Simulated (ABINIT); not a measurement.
# W (Tungsten): vibrational entropy S against temperature, fitted and tested on a withheld row

System: W (Tungsten), 1 W in the cell, space group Im-3m. Cell as run: a = 2.712, b = 2.712, c = 2.712 Å, angles 109.5, 109.5, 109.5°, 1 atoms. From the study “W (Tungsten): phonons and their coupling to the electrons”.

Method: DFT LDA, scalar-relativistic, plane waves, PseudoDojo norm-conserving pseudopotentials (ABINIT 10.8.3). Settings shared by all rows: cutoff 29 Ha, 12×12×12 k-mesh, nonlocal form Legendre, Gaussian occupations, smearing width 0.01 Ha, 4×4×4 q-mesh, DOS mesh 20×20×20. These meshes don't fix the electron-phonon coupling of W (Tungsten): λ on the q mesh runs from 0.28 to 0.41 with the way of summing, weak coupling throughout. The base run prints -0.82 GPa, mostly the error of a finite basis; the relaxation, with a smoothed and higher cutoff, had brought the cell to rest. These are harmonic frequencies at zero temperature: anharmonic shifts and linewidths and thermal expansion are left out. Spin-orbit coupling is left out, which can matter for the heavy elements here.

Harmonic thermodynamic functions per atom, summed over the density of states scaled to three modes an atom; melting is ignored.

Results; the value marked ? is withheld:

```csv
temperature (K),vibrational entropy S (J/mol-atom/K)
0,0.00
50,2.05
100,9.73
200,23.35
300,32.68
400,39.58
500,45.02
600,?
700,53.29
800,56.60
900,59.51
1000,62.13
```

Q: Choose a law, fit it, and give the withheld vibrational entropy S (temperature = 600 K).

**Law.** At high temperature the harmonic entropy is S = 3R [ln(T/θ₀) + 1] + b/T², with kθ₀ the geometric mean of ħω, so S − 3R ln T is a straight line in 1/T² (3R = 24.943 J/(mol K), T in K). Only rows from 300 K up are used. In symbols, S − 3R ln T = c0 + c1 (10⁴/T²), with vibrational entropy S in J/mol-atom/K.

**Fit.** Least squares on 7 rows: the means are 0.0388556 for 10⁴/T² and -110.006 for S − 3R ln T; the sums about the means are Sxx = 0.00819644 and Sxy = 0.0473262. So c1 = Sxy/Sxx = 5.774 and c0 = -110.006 − c1 × 0.0388556 = -110.231.

```csv
temperature (K),10⁴/T²,S − 3R ln T,computed,fit,computed − fit
300,0.11111,-109.5917,32.68,32.682,-0.002
400,0.0625,-109.8675,39.58,39.577,0.003
500,0.04,-109.9935,45.02,45.013,0.007
700,0.020408,-110.1162,53.29,53.293,-0.003
800,0.015625,-110.1369,56.60,56.596,0.004
900,0.012346,-110.1649,59.51,59.515,-0.005
1000,0.01,-110.1729,62.13,62.130,0.000
```

The intercept is 3R (1 − ln θ₀), so θ₀ = exp(1 − c0/3R) = 226 K, or 157 cm⁻¹.

**Prediction.** At temperature = 600 K, 10⁴/T² = 0.027778, the fit gives S − 3R ln T = -110.0706, so the law predicts 49.491 J/mol-atom/K. The computed value is 49.49 J/mol-atom/K, within one unit of its last digit of the prediction. The row lies between fitted rows, so this is an interpolation.

Measured cost of this study's runs, whether or not they are used above (ABINIT, LDA, W, 1 atom, k-mesh 12×12×12, cutoff 29 Ha), on shared hosts:

| run | q-mesh | hardware | wall time |
| --- | --- | --- | --- |
| single point | – | 4 MPI ranks of Intel Xeon Platinum 8375C at 2.90GHz (Ice Lake) | 7.4 s |
| phonons by linear response | 4×4×4 | 4 MPI ranks of Intel Xeon Platinum 8375C at 2.90GHz (Ice Lake) | 20 min |
| phonon density of states | 4×4×4 | 1 thread of Intel Xeon Platinum 8375C at 2.90GHz (Ice Lake) | 0.84 s |

Each time is that of one step. Some steps read the files of earlier runs, which need not all be listed here.

[Host names and launcher messages were left out of these logs when they were recorded.]

[Logs are printed without paths, hosts, clocks, repeated set-up lines and the standing remarks that a program may print on its own settings, such as how far it seeks lower states.]

[Hosts, paths, dates, database ids (printed as entryN), source tags and the programs' standing remarks are cut or masked in the printed files.]
